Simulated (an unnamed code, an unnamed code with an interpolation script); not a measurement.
# Settings in Wannier-interpolated G0W0: K2PdBr4 (P4/mmm)

Wanted: errors and cost of interpolated bands of K2PdBr4 (P4/mmm) under coarser or faulty settings.

Calculated with the unnamed code; maximally localised Wannier functions, LDA, plane waves, PAW; PAW set soft_1.

## (1) The starting structure

The structure is tetragonal, space group P4/mmm (No. 123). The conventional cell has a = 7.409 Å, b = 7.409 Å, c = 4.309 Å, α = 90.00°, β = 90.00°, γ = 90.00°. Nearest to K lie 8 Br at 3.40 Å. Nearest to Pd lie 4 Br at 2.44 Å. Br has 1 Pd at 2.44 Å and 4 K at 3.40 Å nearest. Farther neighbours and most contacts between anions are not listed.

The cell and positions come from the Crystallography Open Database and are kept as given unless a step says otherwise.

## (2) Wannier model on 4×4×8

Localised functions give a small Hamiltonian that interpolates between mesh points at no cost.

Contents of input.yaml:

```yaml
crystal:
  lattice:
    - [7.409, 0.0, 0.0]
    - [0.0, 7.409, 0.0]
    - [0.0, 0.0, 4.309]
  atoms:
    - { symbol: K, position: [0.5, 0.0, 0.5] }
    - { symbol: K, position: [0.0, 0.5, 0.5] }
    - { symbol: Pd, position: [0.0, 0.0, 0.0] }
    - { symbol: Br, position: [0.23323, 0.23323, 0.0] }
    - { symbol: Br, position: [0.76677, 0.23323, 0.0] }
    - { symbol: Br, position: [0.76677, 0.76677, 0.0] }
    - { symbol: Br, position: [0.23323, 0.76677, 0.0] }
kpoints:
  mp_grid: { grid: [2, 2, 4] }
hamiltonian:
  xc: lda
  pseudopotentials: { kind: paw, paw: { folder: soft_1 }, xc_functional: pbe }
scf:
  occupations: { method: fixed }
  n_extra_bands: 125
output:
  wannier:
    kmesh: [4, 4, 8]
    projections: [{ species: Br, l: p, shell: 4 }, { species: Pd, l: d, shell: 4 }]
    minimise: true
    write_hr: true
    seedname: w
    conv_tol: 1.0e-06
    max_iter: 20000
    stability_check: false
    disentanglement:
      window: [-2.0, 6.99]
      frozen_window: [-2.0, 3.99]
      conv_tol: 1.0e-08
```

The run is started by

```
$ dft run input.yaml --threads 8 --pin off --max-ram 18432MiB --backend cpu --events-out ev --progress --plain --runs-dir out
```

Numbers of over 12 decimals in the logs are rounded to 6 here.

The program printed:

```text
scf.n_extra_bands = 125 over 32 filled bands (N_el = 64.0): the run solves 157 bands
Engine: dft, x86_64-unknown-linux-gnu
Pseudopotentials: kind: paw
Pseudopotential: K, paw, valence charge 9, recommended cutoff 420 eV (normal), soft_1/K.paw
Pseudopotential: Pd, paw, valence charge 18, recommended cutoff 420 eV (normal), soft_1/Pd.paw
Pseudopotential: Br, paw, valence charge 7, recommended cutoff 420 eV (normal), soft_1/Br.paw
Functional definition: SPW92
  exchange = slater_x
  correlation = pw_c
Crystal: 7 atoms, lattice volume = 236.535 Å³
Basis set: ecut = 420 eV, 4615 PW (Γ)
Bands: 157, of which v1, the nominal top of the filled ones, is band 32 counted from 1 (31 counted from 0)
Symmetry: 16 space group operations
Space group: P4/mmm (ITA 123), of the structure as read, at distance tolerance 6.2e-5 Å
k-points: 9 of 16
Non-local potential: K, projectors of the file, l = 0: 3, l = 1: 2, l = 2: 2
Non-local potential: Pd, projectors of the file, l = 0: 2, l = 1: 2, l = 2: 2, l = 3: 1
Non-local potential: Br, projectors of the file, l = 0: 2, l = 1: 2, l = 2: 2
PAW form: soft (Blöchl's): semilocal exchange-correlation on the pseudo side does not see the compensation charge
PAW frozen core: K, regenerated for the run's functional, and the local potential with it (the file was generated under x = pbe(κ = 0.804, μ = 0.219515), c = pbe(β = 0.066725))
PAW frozen core: Pd, regenerated for the run's functional, and the local potential with it (the file was generated under x = pbe(κ = 0.804, μ = 0.219515), c = pbe(β = 0.066725))
PAW frozen core: Br, regenerated for the run's functional, and the local potential with it (the file was generated under x = pbe(κ = 0.804, μ = 0.219515), c = pbe(β = 0.066725))
PAW one-centre angular grid: K, 110 points (default); XC on 64 Gauss nodes
PAW one-centre angular grid: Pd, 590 points (default); XC on 64 Gauss nodes
PAW one-centre angular grid: Br, 110 points (default); XC on 64 Gauss nodes
Initial density: superposition of atomic densities (chi_scale 0.1, normalization cell, long waves kept (reshape's long-wave potential 0.00 eV rms))
Initial wavefunctions: pseudopotential atomic-orbital guess
Functional: x = slater, c = lda
SCF iter   1: F=—  HF=-20625.274022 eV  |F-HF|=—  |Δ(HF+E_count)|=         —  Δρ=6.60e-2  dr2=1.71e1  ethr=3.10e-3  ⟨swp⟩=4.1  Hψ=5023  notcnv=0  defer=1068
preconditioner: auto → Resta (q_TF=auto, 2.194 Å⁻¹)  ε∞=1.4  [insulator: Δε(μ)=1.012 eV  Ē_g=23.896 eV  n_scr=38 (ndim 8)  ℏωp=15.3 eV  f_vac=0.082  ε∞_Penn≈1.4]
SCF iter   2: F=—  HF=-20623.787103 eV  |F-HF|=—  |Δ(HF+E_count)|=    1.49e0  Δρ=6.40e-2  dr2=1.52e1  ethr=3.10e-3  ⟨swp⟩=3.0  Hψ=1972  notcnv=0  defer=1091
SCF iter   3: F=—  HF=-20620.761417 eV  |F-HF|=—  |Δ(HF+E_count)|=    3.03e0  Δρ=1.45e-2  dr2=4.94e-1  ethr=3.10e-3  ⟨swp⟩=2.2  Hψ=1941  notcnv=0  defer=1090
SCF iter   4: F=—  HF=-20620.551972 eV  |F-HF|=—  |Δ(HF+E_count)|=   2.09e-1  Δρ=4.79e-3  dr2=4.72e-2  ethr=7.72e-4  ⟨swp⟩=1.1  Hψ=1630  notcnv=0  defer=1078
SCF iter   5: F=—  HF=-20620.535105 eV  |F-HF|=—  |Δ(HF+E_count)|=   1.69e-2  Δρ=9.23e-4  dr2=2.62e-3  ethr=7.37e-5  ⟨swp⟩=2.0  Hψ=513  notcnv=0  defer=1106
SCF iter   6: F=—  HF=-20620.534816 eV  |F-HF|=—  |Δ(HF+E_count)|=   2.89e-4  Δρ=1.65e-4  dr2=1.31e-4  ethr=4.09e-6  ⟨swp⟩=2.0  Hψ=495  notcnv=0  defer=1105
SCF iter   7: F=—  HF=-20620.534845 eV  |F-HF|=—  |Δ(HF+E_count)|=   2.86e-5  Δρ=7.24e-5  dr2=1.85e-5  ethr=2.05e-7  ⟨swp⟩=2.0  Hψ=571  notcnv=0  defer=1072
SCF iter   8: F=—  HF=-20620.534572 eV  |F-HF|=—  |Δ(HF+E_count)|=   2.73e-4  Δρ=1.42e-5  dr2=6.10e-7  ethr=2.89e-8  ⟨swp⟩=1.0  Hψ=1413  notcnv=0  defer=1063
SCF iter   9: F=-20620.534573 eV  HF=-20620.534573 eV  |F-HF|=2.42e-9  |Δ(HF+E_count)|=   7.44e-7  Δρ=3.61e-6  dr2=2.94e-8  ethr=1.56e-10  ⟨swp⟩=15.1  Hψ=12391  notcnv=0
SCF 1 converged in 9 iterations: F = -20620.534573 eV  dr2 = 2.94e-8
[...]
NSCF: frozen V_eff on 34 k-points
the Wannier pass solved 34 of the 128 points of its mesh, and has the states at the others by symmetry: states obtained by the crystal's operations at points that were solved too leave a residual of 6.93e-13 eV (read by the count's bands and the next), within 6.67e-6 eV
SCF converged after 9 iterations
Free energy (F): -20620.534573 eV
Harris-Foulkes:  -20620.534573 eV  (|F-HF|=2.42e-9)
Internal energy: -20620.534573 eV  (E = F + TS)
E sigma→0 (E₀):  -20620.534573 eV
Fermi energy:    2.404432 eV
--- Per-component energies (eV) ---
  E_band       = -735.077041
  E_kinetic    = 1484.657017
  E_local      = -6713.662994  (includes V_loc(G=0)·N_el)
  E_nonlocal   = 621.225759
  E_hartree    = 2664.540224
  E_xc         = -1182.374559
  E_vxc        = -940.102556  (∫ρ·V_xc dr)
  E_paw        = -14075.528074  (= ΣΔE_a)
  E_vpaw       = -516.270446  (= ΣTr[D̂ρ^β])
  E_aug_tail   = 0.000186  (compensation charges beyond the density's cutoff)
  E_ewald      = -3421.413911
  E_core_change = 2.021780  (= ΣΔE_core)
  E_smearing   = -0.000000  (= −TS)
  E_closure    = 0.000000  (closes the sum)
  Σ components = -20620.534573   (vs F -20620.534573, Δ=0.00e0)
--- Band table (eV; the first three rows and the last of 9) ---
  k-point 0: bands = [... 28 lower, 1.5335, 1.9368, 2.3249, 2.3249, 4.4656, 5.8411, 7.1135, 8.5684, ... 121 higher]
  k-point 1: bands = [... 28 lower, 1.8694, 2.0002, 2.1619, 2.1619, 4.4898, 6.7469, 7.4663, 7.8161, ... 121 higher]
  k-point 2: bands = [... 28 lower, 2.0363, 2.0363, 2.0661, 2.1820, 4.5147, 6.3849, 7.9623, 8.1083, ... 121 higher]
  k-point 8: bands = [... 28 lower, 1.9543, 1.9543, 2.0438, 2.2614, 3.6551, 7.3007, 8.7972, 9.0831, ... 121 higher]
Wannier search: line search 1 of at most 20000: gauge-dependent spread (as the search counts it) 0.5382713 Å², largest recent change 7.2e-2 Å² against conv_tol 1.0e-6 Å², 0 stops escaped
```

The job ended after 17 s (8 threads of Intel Xeon at 2.60GHz (Ice Lake), shared host; peak memory 2.2 GiB).

This step gave:

| Quantity | Value |
| --- | --- |
| gauge-invariant spread | 25.47 Å² |
| diagonal spread | 6.92e-5 Å² |
| off-diagonal spread | 0.4609 Å² |
| total spread | 25.94 Å² |
| least projectability | 0.8127 |
| localisation steps | 23 |
| disentanglement steps | 14 |
| r.m.s. interpolation error | 1.80e-4 eV |
| r.m.s. error near the gap | 2.23e-4 eV |

Near the gap the model misses directly solved bands by 0.2 meV r.m.s. and by 2 meV at most in the window tested. This tests the starting bands, not the corrections carried with them.

## (3) Wannier model on 2×2×4

input.yaml: that of step 2 with these lines changed.

```diff
@@ -23,3 +23,3 @@
   wannier:
-    kmesh: [4, 4, 8]
+    kmesh: [2, 2, 4]
     projections: [{ species: Br, l: p, shell: 4 }, { species: Pd, l: d, shell: 4 }]
```

The program printed:

```text
[...]
Crystal: 7 atoms, lattice volume = 236.535 Å³
Basis set: ecut = 420 eV, 4615 PW (Γ)
Bands: 157, of which v1, the nominal top of the filled ones, is band 32 counted from 1 (31 counted from 0)
Symmetry: 16 space group operations
[...]
k-points: 9 of 16
[...]
SCF iter   1: F=—  HF=-20625.274022 eV  |F-HF|=—  |Δ(HF+E_count)|=         —  Δρ=6.60e-2  dr2=1.71e1  ethr=3.10e-3  ⟨swp⟩=4.1  Hψ=5023  notcnv=0  defer=1068
[...]
SCF iter   9: F=-20620.534573 eV  HF=-20620.534573 eV  |F-HF|=2.42e-9  |Δ(HF+E_count)|=   7.44e-7  Δρ=3.61e-6  dr2=2.94e-8  ethr=1.56e-10  ⟨swp⟩=15.1  Hψ=12391  notcnv=0
SCF 1 converged in 9 iterations: F = -20620.534573 eV  dr2 = 2.94e-8
[...]
NSCF: frozen V_eff on 11 k-points
[...]
SCF converged after 9 iterations
Free energy (F): -20620.534573 eV
[...]
Internal energy: -20620.534573 eV  (E = F + TS)
E sigma→0 (E₀):  -20620.534573 eV
Fermi energy:    2.404432 eV
[...]
--- Band table (eV; the first three rows and the last of 9) ---
  k-point 0: bands = [... 28 lower, 1.5335, 1.9368, 2.3249, 2.3249, 4.4656, 5.8411, 7.1135, 8.5684, ... 121 higher]
  k-point 1: bands = [... 28 lower, 1.8694, 2.0002, 2.1619, 2.1619, 4.4898, 6.7469, 7.4663, 7.8161, ... 121 higher]
  k-point 2: bands = [... 28 lower, 2.0363, 2.0363, 2.0661, 2.1820, 4.5147, 6.3849, 7.9623, 8.1083, ... 121 higher]
  k-point 8: bands = [... 28 lower, 1.9543, 1.9543, 2.0438, 2.2614, 3.6551, 7.3007, 8.7972, 9.0831, ... 121 higher]
[...]
```

Wall time 6.7 s (8 threads); peak memory 1.7 GiB; 47 s of CPU time.

Numbers from this step:

| Item | Value |
| --- | --- |
| gauge-invariant spread | 23.99 Å² |
| diagonal spread | 8.40e-5 Å² |
| off-diagonal spread | 0.4996 Å² |
| total spread | 24.49 Å² |
| least projectability | 0.8127 |
| localisation steps | 14 |
| disentanglement steps | 3 |
| r.m.s. interpolation error | 0.004614 eV |
| r.m.s. error near the gap | 0.005559 eV |

Near the gap the model misses directly solved bands by 5.6 meV r.m.s. and by 36 meV at most in the window tested. This tests the starting bands, not the corrections carried with them.

Frozen up to 1.58 eV; above it the model need not follow the bands. Electronic bands along the path, in eV, zero at the valence-band top; v1 is the highest filled band, c1 the lowest empty one:

```
    point     v4     v3     v2     v1    c1
        Γ  -0.87  -0.47  -0.08  -0.08  2.06
  halfway  -0.71  -0.62  -0.10  -0.04  1.88
        X  -0.84  -0.65  -0.11   0.00  1.70
  halfway  -0.82  -0.40  -0.07  -0.01  1.40
        M  -0.81  -0.29  -0.03  -0.03  1.08
  halfway  -0.78  -0.48  -0.05  -0.05  1.64
        Γ  -0.87  -0.47  -0.08  -0.08  2.06
  halfway  -0.54  -0.40  -0.24  -0.24  2.09
        Z  -0.37  -0.37  -0.34  -0.22  2.11
  halfway  -0.54  -0.43  -0.35  -0.19  1.94
        R  -0.56  -0.50  -0.34  -0.16  1.78
  halfway  -0.47  -0.42  -0.39  -0.15  1.52
        A  -0.45  -0.45  -0.36  -0.14  1.25
  halfway  -0.48  -0.41  -0.41  -0.17  1.73
        Z  -0.37  -0.37  -0.34  -0.22  2.11
jump to X  -0.84  -0.65  -0.11   0.00  1.70
  halfway  -0.63  -0.46  -0.33  -0.19  1.74
        R  -0.56  -0.50  -0.34  -0.16  1.78
jump to M  -0.81  -0.29  -0.03  -0.03  1.08
  halfway  -0.46  -0.32  -0.28  -0.28  1.16
        A  -0.45  -0.45  -0.36  -0.14  1.25
```

The same for Kohn-Sham, solved directly:

| point | v4 | v3 | v2 | v1 | c1 |
| --- | --- | --- | --- | --- | --- |
| Γ | -0.87 | -0.47 | -0.08 | -0.08 | 2.06 |
| X | -0.84 | -0.65 | -0.11 | 0.00 | 1.70 |
| M | -0.81 | -0.29 | -0.03 | -0.03 | 1.08 |
| Γ | -0.87 | -0.47 | -0.08 | -0.08 | 2.06 |
| Z | -0.37 | -0.37 | -0.34 | -0.22 | 2.11 |
| R | -0.56 | -0.50 | -0.34 | -0.16 | 1.78 |
| A | -0.45 | -0.45 | -0.36 | -0.14 | 1.25 |
| Z | -0.37 | -0.37 | -0.34 | -0.22 | 2.11 |
| X | -0.84 | -0.65 | -0.11 | 0.00 | 1.70 |
| R | -0.56 | -0.50 | -0.34 | -0.16 | 1.78 |
| M | -0.81 | -0.29 | -0.03 | -0.03 | 1.08 |
| A | -0.45 | -0.45 | -0.36 | -0.14 | 1.25 |

## (4) A faulty Wannier input

input.yaml: that of step 3 with these lines changed.

```diff
@@ -31,5 +31,2 @@
     stability_check: false
-    disentanglement:
-      window: [-2.0, 6.99]
-      frozen_window: [-2.0, 3.99]
-      conv_tol: 1.0e-08
+    disentanglement: { window: [-2.0, 6.99] }
```

The program printed:

```text
[...]
Crystal: 7 atoms, lattice volume = 236.535 Å³
Basis set: ecut = 420 eV, 4615 PW (Γ)
Bands: 157, of which v1, the nominal top of the filled ones, is band 32 counted from 1 (31 counted from 0)
Symmetry: 16 space group operations
[...]
k-points: 9 of 16
[...]
SCF iter   1: F=—  HF=-20625.274022 eV  |F-HF|=—  |Δ(HF+E_count)|=         —  Δρ=6.60e-2  dr2=1.71e1  ethr=3.10e-3  ⟨swp⟩=4.1  Hψ=5023  notcnv=0  defer=1068
[...]
SCF iter   9: F=-20620.534573 eV  HF=-20620.534573 eV  |F-HF|=2.42e-9  |Δ(HF+E_count)|=   7.44e-7  Δρ=3.61e-6  dr2=2.94e-8  ethr=1.56e-10  ⟨swp⟩=15.1  Hψ=12391  notcnv=0
SCF 1 converged in 9 iterations: F = -20620.534573 eV  dr2 = 2.94e-8
[...]
SCF converged after 9 iterations
Free energy (F): -20620.534573 eV
[...]
Internal energy: -20620.534573 eV  (E = F + TS)
E sigma→0 (E₀):  -20620.534573 eV
Fermi energy:    2.404432 eV
[...]
--- Band table (eV; the first three rows and the last of 9) ---
  k-point 0: bands = [... 28 lower, 1.5335, 1.9368, 2.3249, 2.3249, 4.4656, 5.8411, 7.1135, 8.5684, ... 121 higher]
  k-point 1: bands = [... 28 lower, 1.8694, 2.0002, 2.1619, 2.1619, 4.4898, 6.7469, 7.4663, 7.8161, ... 121 higher]
  k-point 2: bands = [... 28 lower, 2.0363, 2.0363, 2.0661, 2.1820, 4.5147, 6.3849, 7.9623, 8.1083, ... 121 higher]
  k-point 8: bands = [... 28 lower, 1.9543, 1.9543, 2.0438, 2.2614, 3.6551, 7.3007, 8.7972, 9.0831, ... 121 higher]
[...]
```

Run time: 6.7 s. Hardware: 8 threads; peak memory 1.8 GiB; 47 s of CPU time.

This step gave:

| Item | Value |
| --- | --- |
| gauge-invariant spread | 23.96 Å² |
| diagonal spread | 1.26e-4 Å² |
| off-diagonal spread | 0.4854 Å² |
| total spread | 24.44 Å² |
| least projectability | 0.8127 |
| localisation steps | 14 |
| disentanglement steps | 22 |
| r.m.s. interpolation error | 0.005168 eV |
| r.m.s. error near the gap | 0.005666 eV |

No frozen window. The electronic bands at the labelled points (eV, zero at the valence-band top; v1 is the highest filled band, c1 the lowest empty one):

```csv
point,v4,v3,v2,v1,c1
Γ,-0.86,-0.47,-0.08,-0.08,2.06
halfway,-0.71,-0.62,-0.10,-0.04,1.88
X,-0.84,-0.65,-0.11,0.00,1.70
halfway,-0.82,-0.40,-0.07,-0.01,1.40
M,-0.81,-0.29,-0.03,-0.03,1.08
halfway,-0.78,-0.48,-0.05,-0.05,1.64
Γ,-0.86,-0.47,-0.08,-0.08,2.06
halfway,-0.54,-0.40,-0.24,-0.24,2.09
Z,-0.37,-0.37,-0.34,-0.22,2.11
halfway,-0.54,-0.43,-0.35,-0.19,1.94
R,-0.56,-0.50,-0.34,-0.16,1.78
halfway,-0.47,-0.42,-0.39,-0.15,1.52
A,-0.45,-0.45,-0.36,-0.14,1.25
halfway,-0.48,-0.41,-0.41,-0.17,1.73
Z,-0.37,-0.37,-0.34,-0.22,2.11
jump to X,-0.84,-0.65,-0.11,0.00,1.70
halfway,-0.63,-0.46,-0.33,-0.19,1.74
R,-0.56,-0.50,-0.34,-0.16,1.78
jump to M,-0.81,-0.29,-0.03,-0.03,1.08
halfway,-0.46,-0.32,-0.28,-0.28,1.16
A,-0.45,-0.45,-0.36,-0.14,1.25
```

The same for Kohn-Sham, solved directly:

(Unchanged from step 3.)

The fault put into this input: nothing frozen.

[end of part 1 of 2]

[Paths, hosts, dates, memory and timing lines, banners, echoed tables and standing remarks are left out of the program output.]

[Logs are printed without paths, hosts, clocks, repeated set-up lines and the standing remarks that a program may print on its own settings, such as how far it seeks lower states.]

[Runs of the session that timed out or met a known fault of the program may be left out.]

[Hosts, paths, dates, database ids (printed as entryN), source tags and the programs' standing remarks are cut or masked in the printed files.]
